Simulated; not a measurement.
## Optical spectrum of CdI2 (model structure), level by level

Aim: to see which settings the spectrum of CdI2 (model structure) depends on, and what each costs. The cell was made here by substitution or stacking, whether or not such a phase is known.

Method: DFT, PBE, plane-wave PAW, default files, scalar-relativistic, independent-particle optical response without local fields.

Report form: the programs' logs are mostly left out.

## 1. The structure

The cell holds 3 atoms: 2 I and 1 Cd. Cell: a = 4.302 Å, b = 4.302 Å, c = 30.578 Å, α = 90.0°, β = 90.0°, γ = 60.0°. All Br replaced by I in a single layer of CdBr2. Vacuum lies along c. The height across the vacuum is the one that the program set for its solve, not the one typed.

## 2. Relaxation

Spectra hang on bond lengths, so the cell is first brought to its minimum.

This step: DFT, PBE, plane-wave PAW, default files, scalar-relativistic, relaxation.

Contents of input.yaml:

```yaml
crystal:
  lattice:
    - [4.30179688, 0.0, 0.0]
    - [2.15089844, 3.72546537, 0.0]
    - [0.0, 0.0, 19.11166667]
  atoms:
    - { symbol: I, position: [0.0, 0.0, 0.58865788] }
    - { symbol: I, position: [0.33333333, 0.33333333, 0.41134212] }
    - { symbol: Cd, position: [0.66666667, 0.66666667, 0.5] }
  periodic: [true, true, false]
kpoints:
  mp_grid: { grid: [7, 7, 1] }
scf:
  occupations: { method: fermi_dirac, width: 0.05 }
hamiltonian:
  xc: pbe
  pseudopotentials: { kind: paw }
output:
  forces: true
  stress: true
relax:
  f_tol: 0.02
  max_steps: 50
  cell: {}
```

The run is started by

```console
$ dft run input.yaml --threads 4 --pin off --max-ram 8192MiB --backend cpu --events-out ev --progress --plain --runs-dir out
```

Wall time 11 s (4 threads of Intel Xeon 6975P-C (Granite Rapids), shared host); peak memory 0.9 GiB; 35 s of CPU time.

With the open boundary the program solves in a cell lengthened to 30.6 Å along the normal; volumes below are of that cell.

Step by step:

```csv
step,energy less that of the first step (eV),largest force component (eV/Å),volume (Å³)
1,0.0000,0.1705,490.04
2,-0.0043,0.0986,491.07
3,-0.0069,0.0051,492.84
4,-0.0071,0.0047,494.39
5,-0.0071,0.0027,495.97
6*,-0.0073,0.0026,495.97
```

Relaxation steps marked * repeat the geometry before them on a plane-wave basis chosen anew for their cell, so energy and pressure can jump there.

Forces are held to the 12 operations that the run works with; a distortion that breaks them can't arise in this run.

```csv
cell as run,before,after,change
a (Å),4.302,4.328,+0.6 %
b (Å),4.302,4.328,+0.6 %
```

The atoms that moved most (Å, along periodic axes as changes of fractional coordinates times the final cell, across vacuum about the mean position):

```csv
atom,dx,dy,dz,length
I1,0.000,0.000,0.024,0.024
I2,0.000,0.000,-0.024,0.024
```

The relaxed structure:

```
I Cd
1.0
     4.32775    0.00000    0.00000
     2.16387    3.74794    0.00000
     0.00000    0.00000   30.57760
I Cd
2 1
Direct
  0.00000 0.00000 0.36872
  0.33333 0.33333 0.25630
  0.66667 0.66667 0.31251
```

The relaxation ends with a largest force component of 0.0026 eV/Å.

## 3. Spectrum

With the density converged, the vertical transitions are summed over the zone.

This step: DFT, PBE, plane-wave PAW, default files, scalar-relativistic, independent-particle optical response without local fields.

Contents of input.yaml:

```yaml
crystal:
  lattice:
    - [4.327745604, 0.0, 0.0]
    - [2.163872802, 3.7479376342, 0.0]
    - [0.0, 0.0, 18.44]
  atoms:
    - { symbol: I, position: [0.0, 0.0, 0.593210603] }
    - { symbol: I, position: [0.3333333333, 0.3333333333, 0.406789397] }
    - { symbol: Cd, position: [0.6666666667, 0.6666666667, 0.5] }
kpoints:
  mp_grid: { grid: [7, 7, 1] }
scf:
  occupations: { method: fixed }
hamiltonian:
  xc: pbe
  pseudopotentials: { kind: paw }
output:
  optics:
    e_range: [0, 12]
    de: 0.05
    sigma: 0.15
    nscf_kmesh: { grid: [12, 12, 1] }
    bands: { spectra_wanted_up_to: 12 }
```

The job ended after 16 s (4 threads; peak memory 1.3 GiB; 58 s of CPU time).

This step gave:

- static polarisability along x: 2.683 Å
- onset (0.5 % absorbance, or the direct gap if higher): 2.877 eV
- strongest absorbance peak: 5.353 eV
- peak absorbance: 19.59 %
- least direct gap on the mesh: 2.661 eV
- bands summed: 67
- spectra valid up to: 17.01 eV
- program's estimate of the k-sum error in Im epsilon: 0.11 %
- electrons in the f-sum: 19.95

The absorbance of the free sheet, E ∥ x or y has structure finer than the step of the table below, so its rows give means over 0.25 eV, whole bins alone (the curve runs from 0 to 12 eV). Peaks (eV: height): 3.950: 15.0, 5.350: 19.6, 6.650: 16.2, 7.250: 13.5, 8.200: 13.8.

Absorbance of the free sheet, E ∥ x or y against photon energy; means over each step:

```csv
photon energy (eV),"absorbance of the free sheet, E ∥ x or y (%)"
2.25,0
2.50,0.00517
2.75,0.171
3.00,1.53
3.25,3.50
3.50,4.90
3.75,10.2
4.00,13.7
4.25,7.98
4.50,6.78
4.75,7.83
5.00,9.91
5.25,17.0
5.50,15.4
5.75,9.54
6.00,7.95
6.25,9.66
6.50,14.5
6.75,14.4
7.00,11.0
7.25,13.1
7.50,11.3
7.75,10.0
8.00,11.2
8.25,12.8
8.50,10.1
8.75,9.47
9.00,8.36
9.25,7.16
9.50,6.44
9.75,6.61
10.00,6.16
10.25,6.14
10.50,6.56
10.75,5.55
11.00,5.16
11.25,4.73
11.50,4.31
11.75,4.05
```

## 4. Coarser mesh, 6×6×1

A change of the response mesh tests the sum over the zone.

input.yaml: that of step 3 with these lines changed.

```diff
@@ -21,3 +21,3 @@
     sigma: 0.15
-    nscf_kmesh: { grid: [12, 12, 1] }
+    nscf_kmesh: { grid: [6, 6, 1] }
     bands: { spectra_wanted_up_to: 12 }
```

It took 10 s on 4 threads; peak memory 1 GiB.

Read-outs, printed or worked out from the files:

```
program's estimate of the k-sum error in Im epsilon : 0.15 %
electrons in the f-sum                              : 19.97
```

The absorbance of the free sheet has structure finer than the step of the table below, so its rows give means over 0.5 eV, whole bins alone (the curve runs from 0 to 12 eV). Peaks (eV: height): base run 3.95: 15.0, 5.35: 19.6, 6.65: 16.2, 7.25: 13.5, 8.20: 13.8; coarser mesh, 6×6×1 3.95: 15.0, 5.35: 19.6, 6.65: 16.2, 7.25: 13.5, 8.20: 13.8.

The runs together. The absorbance of the free sheet by photon energy; means over each step:

```csv
photon energy (eV),base run (%),"coarser mesh, 6×6×1 (%)"
2.0,0,0
2.5,0.0177,0.0177
3.0,1.64,1.64
3.5,5.44,5.44
4.0,12.2,12.2
4.5,7.03,7.03
5.0,10.7,10.7
5.5,14.9,14.9
6.0,8.32,8.32
6.5,13.9,13.9
7.0,12.0,12.0
7.5,11.5,11.5
8.0,11.5,11.5
8.5,10.5,10.5
9.0,8.35,8.35
9.5,6.56,6.56
10.0,6.26,6.26
10.5,6.34,6.35
11.0,5.11,5.12
11.5,4.33,4.34
```

The static polarisability stays at 2.68 Å, the least direct gap stays at 2.66 eV, the onset stays at 2.88 eV and the strongest peak stays at 5.35 eV, in 63 % of the base run's time.

## 5. Functional LDA

The cell stays as it is, so only the potential changes with the functional.

This step: DFT, LDA, plane-wave PAW, default files, scalar-relativistic, independent-particle optical response without local fields.

input.yaml: that of step 4 with these lines changed.

```diff
@@ -14,3 +14,3 @@
 hamiltonian:
-  xc: pbe
+  xc: lda
   pseudopotentials: { kind: paw }
@@ -21,3 +21,3 @@
     sigma: 0.15
-    nscf_kmesh: { grid: [6, 6, 1] }
+    nscf_kmesh: { grid: [12, 12, 1] }
     bands: { spectra_wanted_up_to: 12 }
```

Run time: 20 s. Hardware: 4 threads; peak memory 1.3 GiB.

Read-outs, printed or worked out from the files:

| Item | Value |
| --- | --- |
| static polarisability along x | 2.864 Å |
| onset (0.5 % absorbance, or the direct gap if higher) | 2.680 eV |
| strongest absorbance peak | 5.198 eV |
| peak absorbance | 20.51 % |
| least direct gap on the mesh | 2.492 eV |
| spectra valid up to | 17.06 eV |
| program's estimate of the k-sum error in Im epsilon | 0.12 % |
| electrons in the f-sum | 20.04 |

The absorbance of the free sheet has structure finer than the step of the table below, so its rows give means over 0.25 eV, whole bins alone (the curve runs from 0 to 12 eV). Peaks (eV: height): base run 3.950: 15.0, 5.350: 19.6, 6.650: 16.2, 7.250: 13.5, 8.200: 13.8; functional LDA 3.800: 15.1, 5.200: 20.5, 6.550: 15.9, 7.150: 13.2, 8.150: 13.3.

The runs together. Absorbance of the free sheet against photon energy; means over each step:

```csv
photon energy (eV),base run (%),functional LDA (%)
2.25,0,0.00142
2.50,0.00517,0.0903
2.75,0.171,1.09
3.00,1.53,3.18
3.25,3.50,4.22
3.50,4.90,7.52
3.75,10.2,13.8
4.00,13.7,10.3
4.25,7.98,6.98
4.50,6.78,7.64
4.75,7.83,8.50
5.00,9.91,14.4
5.25,17.0,18.6
5.50,15.4,10.9
5.75,9.54,8.51
6.00,7.95,8.19
6.25,9.66,10.6
6.50,14.5,15.2
6.75,14.4,12.4
7.00,11.0,12.1
7.25,13.1,12.2
7.50,11.3,9.69
7.75,10.0,10.0
8.00,11.2,12.0
8.25,12.8,11.6
8.50,10.1,9.36
8.75,9.47,9.10
9.00,8.36,7.57
9.25,7.16,6.95
9.50,6.44,6.36
9.75,6.61,6.67
10.00,6.16,5.59
10.25,6.14,5.74
10.50,6.56,6.16
10.75,5.55,5.47
11.00,5.16,4.81
11.25,4.73,4.42
11.50,4.31,4.26
11.75,4.05,3.94
```

The static polarisability goes from 2.68 to 2.86 Å, the least direct gap goes from 2.66 to 2.49 eV, the onset goes from 2.88 to 2.68 eV and the strongest peak goes from 5.35 to 5.20 eV, at 1.3 times the base run's time.

## 6. Runs side by side

Times are for 4 threads of Intel Xeon 6975P-C (Granite Rapids), shared host. The runs compared:

```csv
no.,run,static polarisability along x (Å),"onset (0.5 % absorbance, or the direct gap if higher) (eV)",least direct gap on the mesh (eV),strongest absorbance peak (eV),time,memory (GiB)
1,spectrum,2.683,2.877,2.661,5.353,16 s,1.3
2,"coarser mesh, 6×6×1",2.683,2.877,2.661,5.353,10 s,1.0
3,functional LDA,2.864,2.680,2.492,5.198,20 s,1.3
```

## 7. Outcome

```json
{"static polarisability along x": "2.68 Å", "onset (0.5 % absorbance, or the direct gap if higher)": "2.88 eV", "strongest absorbance peak": "5.35 eV", "peak absorbance": "19.6 %"}
```

In words: The static polarisability moves most in “functional LDA” (+7 %). It changes by under 1 % in “coarser mesh, 6×6×1”. In the base run the highest peak of the absorbance is 19.6 % of normally incident light, at 5.35 eV (E ∥ x, up to 12 eV). Across the runs of step 6 the static polarisability along x runs from 2.68 Å (spectrum) to 2.86 Å (functional LDA), while the wall time spans a factor of 2.0. Excitons and phonon-assisted transitions are missing, and so are local fields; PBE gaps are as a rule too small, which pulls the onset down and the polarisability up. In the base run ε includes the program's bounded estimate of what the bands above those summed add. Spin-orbit coupling is left out although heavy atoms are present. In the base run the cell is 18.4 Å high, and the in-plane polarisability is (ε − 1) times that height over 4π; a run in another cell uses its own height.

[Logs are printed without paths, hosts, clocks, repeated set-up lines and the standing remarks that a program may print on its own settings, such as how far it seeks lower states.]

[Hosts, paths, dates, database ids (printed as entryN), source tags and the programs' standing remarks are cut or masked in the printed files.]
